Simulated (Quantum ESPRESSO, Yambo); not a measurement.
**SiC (Moissanite): changed settings of a GW run in Yambo**

Aim: change inputs of a GW run on SiC (Moissanite) and see what moves.

Main program and level: Yambo 5.3.0; PBE and many-body steps on it, plane waves.

## Step 1: Starting point

The structure is hexagonal, space group P6_3mc (No. 186). The conventional cell has a = 3.081 Å, b = 3.081 Å, c = 15.125 Å, α = 90.00°, β = 90.00°, γ = 120.00°. Si has 4 C at 1.88 to 1.90 Å nearest. Nearest to Si lie 4 C at 1.89 Å. Nearest to C lie 4 Si at 1.88 to 1.89 Å. Nearest to C lie 4 Si at 1.89 Å. Nearest to C lie 4 Si at 1.89 to 1.90 Å. Farther neighbours are not listed.

Structure file:

```cif
data_structure
_symmetry_space_group_name_H-M 'P6_3mc'
_symmetry_Int_Tables_number 186
_cell_length_a 3.0810
_cell_length_b 3.0810
_cell_length_c 15.1248
_cell_angle_alpha 90.000
_cell_angle_beta 90.000
_cell_angle_gamma 120.000
_cell_volume 124.34
loop_
_atom_site_label
_atom_site_type_symbol
_atom_site_symmetry_multiplicity
_atom_site_Wyckoff_symbol
_atom_site_fract_x
_atom_site_fract_y
_atom_site_fract_z
_atom_site_occupancy
Si1 Si 2 a 0.00000 0.00000 0.00000 1
Si2 Si 2 b 0.33333 0.66667 0.16640 1
Si3 Si 2 b 0.66667 0.33333 0.33290 1
C1 C 2 b 0.33333 0.66667 0.04120 1
C2 C 2 b 0.66667 0.33333 0.20800 1
C3 C 2 a 0.00000 0.00000 0.37460 1
```

The cell and positions come from the Crystallography Open Database and are kept as given unless a step says otherwise.

## Step 2: Base

This step: Yambo 5.3.0; G0W0 on PBE, plane waves, norm-conserving pseudopotentials.

G0W0 replaces the xc potential by the self-energy, built once from these orbitals. Only a window of levels is corrected, while the sums run over the empty bands that the input names.

Contents of gw1.in:

```
HF_and_locXC
gw0
dyson
ppa
em1d
rim_cut
RandQpts= 1000000
RandGvec= 1 RL
EXXRLvcs= 74 Ry
VXCRLvcs= 296 Ry
Chimod= "HARTREE"
% BndsRnXp
 1 | 189 |
%
NGsBlkXp= 10 Ry
% LongDrXp
 1 | 1 | 1 |
%
% GbndRnge
 1 | 189 |
%
DysSolver= "n"
ExtendOut
PPAPntXp= 27.21138 eV
% QPkrange
 1 | 1 | 23 | 26 |
 4 | 4 | 23 | 26 |
%
```

Command:

```console
OMP_NUM_THREADS=2 mpirun -n 2 yambo -F gw1.in -J gw1 -C gw1 > gw1.log
```

Log:

```text
 Yambo, version 5.3.0

 [02] CORE Variables Setup
 =========================

  [... cell, symmetries and grids as in the set-up ...]

  [02.05] Energies & Occupations
  ==============================

  [X] === General ===
  [X] Electronic Temperature                        :  0.000000  0.000000 [eV K]
  [X] Bosonic    Temperature                        :  0.000000  0.000000 [eV K]
  [X] Finite Temperature mode                       : no
  [X] El. density                                   :  0.38604E+24 [cm-3]
  [X] Fermi Level                                   :  9.528320 [eV]

  [X] === Gaps and Widths ===
  [X] Conduction Band Min                           :  2.016740 [eV]
  [X] Valence Band Max                              :  0.000000 [eV]
  [X] Filled Bands                                  :  24
  [X] Empty Bands                                   :   25  189
  [X] Direct Gap                                    :  3.123141 [eV]
  [X] Direct Gap localized at k                     :   4
  [X] Indirect Gap                                  :  2.016740 [eV]
  [X] Indirect Gap between kpts                     :   1   4
  [X] Last valence band width                       :  2.077945 [eV]
  [X] 1st conduction band width                     :  3.147621 [eV]

 [03] Transferred momenta grid and indexing
 ==========================================

 IBZ Q-points                                      :   7
 BZ  Q-points                                      :   36

 K/Q-points units:
 rlu = crystal or reduced units; cc = cartesian coordinates; iku = interal k-units

 Q [1]          [rlu]:  0.000000  0.000000  0.000000
 Q [2]          [rlu]: -0.59880E-17  0.16667       0.0000
 Q [3]          [rlu]: -0.11976E-16  0.33333       0.0000
 Q [4]          [rlu]:  0.17964E-16 -0.50000       0.0000
 Q [5]          [rlu]:  0.166667  0.166667  0.000000
 Q [6]          [rlu]:  0.166667  0.333333  0.000000
 Q [7]          [rlu]:  0.333333  0.333333  0.000000

 [04] Coloumb potential Random Integration (RIM)
 ===============================================

  [04.01] RIM initialization
  ==========================

  * Diagonal components only detected *

  8 x (sBL volume)        :  0.065694 [a.u.]
  sBZ random points       :  1000000
  Points outside the sBZ  :   7993074
  RL volume               :  0.295624 [a.u.]
  Integrated volume       :  0.295880 [a.u.]

  [04.02] RIM integrals
  =====================

  Gamma point sphere radius             :  0.073191 [a.u.]
  Points outside the sphere             :   799491
  [Int_sBZ(q=0) 1/q^2]*(Vol_sBZ)^(-1/3) =:  7.699861
                                 should be <:  7.795600

  Summary of Coulomb integrals for non-metallic bands |Q|[au] RIM/Bare

  Q [1] 0.100000E-4 0.987719 * Q [2] 0.207686 1.035382
  Q [5] 0.359723 1.014582 * Q [3] 0.415372 1.011323
  Q [6] 0.549486 1.006889 * Q [4] 0.623058 1.006049
  Q [7] 0.719446 1.004351

 [05] Dipoles
 ============

  [05.01] Setup: observables and procedures
  =========================================

  [WARNING] [x,Vnl] slows the Dipoles computation. To neglect it rename the ns.kb_pp file

 [06] Dynamic Dielectric Matrix (PPA)
 ====================================

 [WR./gw1//ndb.pp]---------------------------------------------------------------
  Brillouin Zone Q/K grids (IBZ/BZ)                :    7   36    7   36
  RL vectors                                       :  11311 [WF]
  Coulomb cutoff potential                         : none
  Electronic Temperature                           :  0.000000 [K]
  Bosonic    Temperature                           :  0.000000 [K]
  PPA    diel. fun.  energies                      : Perdew, Burke & Ernzerhof(X)+Perdew, Burke & Ernzerhof(C)
  wavefunctions                                    : Perdew, Burke & Ernzerhof(X)+Perdew, Burke & Ernzerhof(C)
  Global Gauge                                     : length
  X matrix size                                    :   431
  X band range                                     :    1  189
  X e/h energy range                               : -1.000000 -1.000000 [eV]
  X Time ordering                                  : R
  X Hxc Kernel                                     : HARTREE
  X Drude frequency                                :  0.000000  0.000000
  X poles                                          :  100.0000 [o/o]
  RL vectors in the sum                            :  11311
  [r,Vnl] included                                 : yes
  Field direction                                  :  0.577350E-5  0.577350E-5  0.577350E-5
  BZ energy Double Grid                            : no
  BZ energy DbGd points                            : 0
  BZ Q point size factor                           : -1.000000
  X Optical Averaged directions                    : none

 [07] Local Exchange-Correlation + Non-Local Fock
 ================================================

 [VXC] Plane waves :   72085
 [EXS] Plane waves :   8953

 QP @ state[ 1 ] K range:  1  1
 QP @ state[ 1 ] b range:  23  26
 QP @ state[ 2 ] K range:   4   4
 QP @ state[ 2 ] b range:  23  26

 [xc] Functional : Perdew, Burke & Ernzerhof(X)+Perdew, Burke & Ernzerhof(C)
 [xc] LIBXC used to calculate xc functional
  PP Number of Atomic Species                      :  2
  NLCC RL compoments                               :   72085
  PP Number of Atomic Species                      :  2
  NLCC RL compoments                               :   72085

 [xc] E_xc :  -18.27642 [Ha]
      E_xc :  -36.55284 [Ry]

  Local XC kind (lXC) : Perdew, Burke & Ernzerhof(X)+Perdew, Burke & Ernzerhof(C)
  Non-Local XC kind (nlXC) : Hartree-Fock

  Corrections @ K [1] :  [eV]
 <23|nlXC|23> = -17.32275 -0.11023E-16 <23|lXC|23> = -14.95422 -0.37763E-15
 <24|nlXC|24> = -17.32276 -0.31748E-17 <24|lXC|24> = -14.95422  0.000000
 <25|nlXC|25> = -6.944281  0.96942E-18 <25|lXC|25> = -12.14735  0.000000
 <26|nlXC|26> = -6.855815  0.75860E-18 <26|lXC|26> = -12.09673  0.000000

  Corrections @ K [4] :  [eV]
 <23|nlXC|23> = -16.70559 -0.13007E-17 <23|lXC|23> = -13.90584 -0.23602E-16
 <24|nlXC|24> = -17.33410 -0.19221E-16 <24|lXC|24> = -14.49916  0.70806E-16
 <25|nlXC|25> = -6.763821  0.27900E-17 <25|lXC|25> = -10.92842  0.94408E-16
 <26|nlXC|26> = -6.504908 -0.35385E-17 <26|lXC|26> = -10.77706  0.11801E-16

 [08] Dyson equation: Newton solver
 ==================================

  [08.01] G0W0 (W PPA)
  ====================

  [  GW  ] Bands range     :    1  189
  [GW/PPA] G damping       :  0.100000 [eV]

  QP @ state[ 1 ] K range:  1  1
  QP @ state[ 1 ] b range:  23  26
  QP @ state[ 2 ] K range:   4   4
  QP @ state[ 2 ] b range:  23  26

   Sc/G bands                                       :    1  189
   Sc/G damping                                     :  0.100000 ev
   Sc bands terminator                              : no
   Sx RL components                                 :   8953

   QP @ state[ 1 ] K range                          :  1  1
   QP @ state[ 1 ] b range                          :  23  26
   QP @ state[ 2 ] K range                          :   4   4
   QP @ state[ 2 ] b range                          :  23  26
   GF energies kind                                 : Perdew, Burke & Ernzerhof(X)+Perdew, Burke & Ernzerhof(C)
   GF WF`s kind                                     : Perdew, Burke & Ernzerhof(X)+Perdew, Burke & Ernzerhof(C)
   Xs energies kind                                 : Perdew, Burke & Ernzerhof(X)+Perdew, Burke & Ernzerhof(C)
   Xs WF`s kind                                     : Perdew, Burke & Ernzerhof(X)+Perdew, Burke & Ernzerhof(C)

 [11] Game Over & Game summary
```

Elapsed: 12 min, on 2 MPI ranks of Intel Xeon 6975P-C (Granite Rapids), shared host; peak memory 1.2 GiB.

This step gave:

```yaml
g0w0_gap_on_the_points_computed: 2.597 eV
starting_gap_on_the_mesh: 2.017 eV
k_of_the_valence_top: 0, 0, 0
k_of_the_conduction_bottom: 0, -0.5, 0
least_direct_g0w0_gap_on_the_computed_points: 3.870 eV
z_at_the_valence_top: 0.8013
z_at_the_conduction_bottom: 0.8238
```

The gap on the mesh goes from 2.02 eV to 2.60 eV, a correction of +0.58 eV.

## Step 3: Fewer bands in the self-energy

gw2.in, as its differences from gw1.in of step 2:

```diff
@@ -19,3 +19,3 @@
 % GbndRnge
- 1 | 189 |
+ 1 | 44 |
 %
```

Command:

```console
OMP_NUM_THREADS=2 mpirun -n 2 yambo -F gw2.in -J gw2,gw1_W -C gw2 > gw2.log
```

Log:

```text
 Yambo, version 5.3.0

 [02] CORE Variables Setup
 =========================

  [... cell, symmetries and grids as in the set-up ...]

  [02.05] Energies & Occupations
  ==============================

  [X] === General ===
  [X] Electronic Temperature                        :  0.000000  0.000000 [eV K]
  [X] Bosonic    Temperature                        :  0.000000  0.000000 [eV K]
  [X] Finite Temperature mode                       : no
  [X] El. density                                   :  0.38604E+24 [cm-3]
  [X] Fermi Level                                   :  9.528320 [eV]

  [X] === Gaps and Widths ===
  [X] Conduction Band Min                           :  2.016740 [eV]
  [X] Valence Band Max                              :  0.000000 [eV]
  [X] Filled Bands                                  :  24
  [X] Empty Bands                                   :   25  189
  [X] Direct Gap                                    :  3.123141 [eV]
  [X] Direct Gap localized at k                     :   4
  [X] Indirect Gap                                  :  2.016740 [eV]
  [X] Indirect Gap between kpts                     :   1   4
  [X] Last valence band width                       :  2.077945 [eV]
  [X] 1st conduction band width                     :  3.147621 [eV]

 [03] Transferred momenta grid and indexing
 ==========================================

 IBZ Q-points                                      :   7
 BZ  Q-points                                      :   36

 K/Q-points units:
 rlu = crystal or reduced units; cc = cartesian coordinates; iku = interal k-units

 Q [1]          [rlu]:  0.000000  0.000000  0.000000
 Q [2]          [rlu]: -0.59880E-17  0.16667       0.0000
 Q [3]          [rlu]: -0.11976E-16  0.33333       0.0000
 Q [4]          [rlu]:  0.17964E-16 -0.50000       0.0000
 Q [5]          [rlu]:  0.166667  0.166667  0.000000
 Q [6]          [rlu]:  0.166667  0.333333  0.000000
 Q [7]          [rlu]:  0.333333  0.333333  0.000000

 [04] Coloumb potential Random Integration (RIM)
 ===============================================

 Summary of Coulomb integrals for non-metallic bands |Q|[au] RIM/Bare

 Q [1] 0.100000E-4 0.987719 * Q [2] 0.207686 1.035382
 Q [5] 0.359723 1.014582 * Q [3] 0.415372 1.011323
 Q [6] 0.549486 1.006889 * Q [4] 0.623058 1.006049
 Q [7] 0.719446 1.004351

 [05] Dipoles
 ============

  [05.01] Setup: observables and procedures
  =========================================

 [06] Dynamic Dielectric Matrix (PPA)
 ====================================

   Sc/G bands                                       :    1   44
   Sc/G damping                                     :  0.100000 ev
   Sc bands terminator                              : no
   Sx RL components                                 :   8953

   QP @ state[ 1 ] K range                          :  1  1
   QP @ state[ 1 ] b range                          :  23  26
   QP @ state[ 2 ] K range                          :   4   4
   QP @ state[ 2 ] b range                          :  23  26
   GF energies kind                                 : Perdew, Burke & Ernzerhof(X)+Perdew, Burke & Ernzerhof(C)
   GF WF`s kind                                     : Perdew, Burke & Ernzerhof(X)+Perdew, Burke & Ernzerhof(C)
   Xs energies kind                                 : Perdew, Burke & Ernzerhof(X)+Perdew, Burke & Ernzerhof(C)
   Xs WF`s kind                                     : Perdew, Burke & Ernzerhof(X)+Perdew, Burke & Ernzerhof(C)

 [11] Game Over & Game summary
```

Wall time 46 s (2 MPI ranks); peak memory 1.1 GiB; 2.3 min of CPU time.

Numbers from this step:

| Quantity | Value |
| --- | --- |
| G0W0 gap on the points computed | 2.442 eV |
| starting gap on the mesh | 2.017 eV |
| k of the valence top | 0, 0, 0 |
| k of the conduction bottom | 0, -0.5, 0 |
| least direct G0W0 gap on the computed points | 3.844 eV |
| Z at the valence top | 0.8236 |
| Z at the conduction bottom | 0.8456 |

## Step 4: Scissors in G

gw3.in, as its differences from gw2.in of step 3:

```diff
@@ -19,3 +19,3 @@
 % GbndRnge
- 1 | 44 |
+ 1 | 189 |
 %
@@ -28 +28,4 @@
 %
+% GfnQP_E
+ 0.5 | 1.0 | 1.0 |
+%
```

Command:

```console
OMP_NUM_THREADS=2 mpirun -n 2 yambo -F gw3.in -J gw3,gw1_W -C gw3 > gw3.log
```

Log:

```text
 Yambo, version 5.3.0

 [02] CORE Variables Setup
 =========================

  [... cell, symmetries and grids as in the set-up ...]

  [02.05] Energies & Occupations
  ==============================

  [X] === General ===
  [X] Electronic Temperature                        :  0.000000  0.000000 [eV K]
  [X] Bosonic    Temperature                        :  0.000000  0.000000 [eV K]
  [X] Finite Temperature mode                       : no
  [X] El. density                                   :  0.38604E+24 [cm-3]
  [X] Fermi Level                                   :  9.528320 [eV]

  [X] === Gaps and Widths ===
  [X] Conduction Band Min                           :  2.016740 [eV]
  [X] Valence Band Max                              :  0.000000 [eV]
  [X] Filled Bands                                  :  24
  [X] Empty Bands                                   :   25  189
  [X] Direct Gap                                    :  3.123141 [eV]
  [X] Direct Gap localized at k                     :   4
  [X] Indirect Gap                                  :  2.016740 [eV]
  [X] Indirect Gap between kpts                     :   1   4
  [X] Last valence band width                       :  2.077945 [eV]
  [X] 1st conduction band width                     :  3.147621 [eV]

 [03] Transferred momenta grid and indexing
 ==========================================

 IBZ Q-points                                      :   7
 BZ  Q-points                                      :   36

 K/Q-points units:
 rlu = crystal or reduced units; cc = cartesian coordinates; iku = interal k-units

 Q [1]          [rlu]:  0.000000  0.000000  0.000000
 Q [2]          [rlu]: -0.59880E-17  0.16667       0.0000
 Q [3]          [rlu]: -0.11976E-16  0.33333       0.0000
[...]
[G+QP] Last valence band width                    :  2.077945 [eV]
  [G+QP] 1st conduction band width                  :  3.147621 [eV]

  [coarse-grid] Minimum Bare Gap        [ev]:  2.016740
  [coarse-grid] Minimum Gap Correction  [ev]:  0.500000

  Eqp @ K [1]
  -15.45523 -14.94927 -14.88428 -13.42485 -13.36216 -11.89786  -8.58747  -6.25180
  -6.206204 -2.442672 -2.395621 -1.152555 -1.152555 -0.972546 -0.972546 -0.847748
  -0.84775     -0.40023     -0.40023     -0.28816     -0.28816     -0.35686E-01 -0.23238E-09   0.0000
[...]
Eqp @ K [2]
[...]
Eqp @ K [3]
[...]
Eqp @ K [4]
[...]
Eqp @ K [5]
[...]
Eqp @ K [6]
[...]
Eqp @ K [7]
[...]
8.29590   9.59624   9.71699   9.71699  10.73730  10.79784  10.79784  11.07822
   11.07823  11.17616  11.55529  11.55530  11.74078  11.98872  12.55034  12.55034

 [06] Dipoles
 ============

  [06.01] Setup: observables and procedures
  =========================================

 [07] Dynamic Dielectric Matrix (PPA)
 ====================================

   Sc/G bands                                       :    1  189
   Sc/G damping                                     :  0.100000 ev
   Sc bands terminator                              : no
   Sx RL components                                 :   8953

   QP @ state[ 1 ] K range                          :  1  1
   QP @ state[ 1 ] b range                          :  23  26
   QP @ state[ 2 ] K range                          :   4   4
   QP @ state[ 2 ] b range                          :  23  26
   GF energies kind                                 : Perdew, Burke & Ernzerhof(X)+Perdew, Burke & Ernzerhof(C)+ user defined corrections @E
   GF WF`s kind                                     : Perdew, Burke & Ernzerhof(X)+Perdew, Burke & Ernzerhof(C)
   Xs energies kind                                 : Perdew, Burke & Ernzerhof(X)+Perdew, Burke & Ernzerhof(C)
   Xs WF`s kind                                     : Perdew, Burke & Ernzerhof(X)+Perdew, Burke & Ernzerhof(C)

 [12] Game Over & Game summary
```

The job ended after 2.6 min (2 MPI ranks; peak memory 1.1 GiB).

Numbers from this step:

| Property | Result |
| --- | --- |
| G0W0 gap on the points computed | 2.644 eV |
| starting gap on the mesh | 2.017 eV |
| k of the valence top | 0, 0, 0 |
| k of the conduction bottom | 0, -0.5, 0 |
| least direct G0W0 gap on the computed points | 3.919 eV |
| Z at the valence top | 0.8023 |
| Z at the conduction bottom | 0.8280 |

The program's own table gives 2.730 eV, which is too large where the input levels are shifted: this version takes Σc at the unshifted level E₀, yet steps from the shifted one. The value above is the Newton step from E₀, E₀ + Z(Σc + Σx − Vxc), rebuilt from the printed columns.

## Step 5: Core charge in Vxc

gw6.in, as its differences from gw3.in of step 4:

```diff
@@ -28,4 +28,2 @@
 %
-% GfnQP_E
- 0.5 | 1.0 | 1.0 |
-%
+UseNLCC
```

Command:

```console
OMP_NUM_THREADS=2 mpirun -n 2 yambo -F gw6.in -J gw6,gw1_W -C gw6 > gw6.log
```

Log:

```text
 Yambo, version 5.3.0

 [02] CORE Variables Setup
 =========================

  [... cell, symmetries and grids as in the set-up ...]

  [02.05] Energies & Occupations
  ==============================

  [X] === General ===
  [X] Electronic Temperature                        :  0.000000  0.000000 [eV K]
  [X] Bosonic    Temperature                        :  0.000000  0.000000 [eV K]
  [X] Finite Temperature mode                       : no
  [X] El. density                                   :  0.38604E+24 [cm-3]
[...]
QP @ state[ 1 ] b range                          :  23  26
   QP @ state[ 2 ] K range                          :   4   4
   QP @ state[ 2 ] b range                          :  23  26
   GF energies kind                                 : Perdew, Burke & Ernzerhof(X)+Perdew, Burke & Ernzerhof(C)
   GF WF`s kind                                     : Perdew, Burke & Ernzerhof(X)+Perdew, Burke & Ernzerhof(C)
   Xs energies kind                                 : Perdew, Burke & Ernzerhof(X)+Perdew, Burke & Ernzerhof(C)
   Xs WF`s kind                                     : Perdew, Burke & Ernzerhof(X)+Perdew, Burke & Ernzerhof(C)

 [11] Game Over & Game summary
```

Wall time 2.6 min (2 MPI ranks); peak memory 1.1 GiB; 7.7 min of CPU time.

This step gave:

```yaml
g0w0_gap_on_the_points_computed: 2.397 eV
starting_gap_on_the_mesh: 2.017 eV
k_of_the_valence_top: 0, 0, 0
k_of_the_conduction_bottom: 0, -0.5, 0
least_direct_g0w0_gap_on_the_computed_points: 3.685 eV
```

Against G0W0 in Yambo (6×6×1 mesh, 189 bands, screening to 136.1 eV, Godby-Needs plasmon pole), the gap moves by −0.200 eV.

(Continued in part 2 of 2.)

[Paths, hosts, dates, memory and timing lines, banners, echoed tables and standing remarks are left out of the program output.]

[Logs are printed without paths, hosts, clocks, repeated set-up lines and the standing remarks that a program may print on its own settings, such as how far it seeks lower states.]

[Runs of the session that timed out or met a known fault of the program may be left out.]

[Hosts, paths, dates, database ids (printed as entryN), source tags and the programs' standing remarks are cut or masked in the printed files.]

[This study's Quantum ESPRESSO runs used version 7.5.]
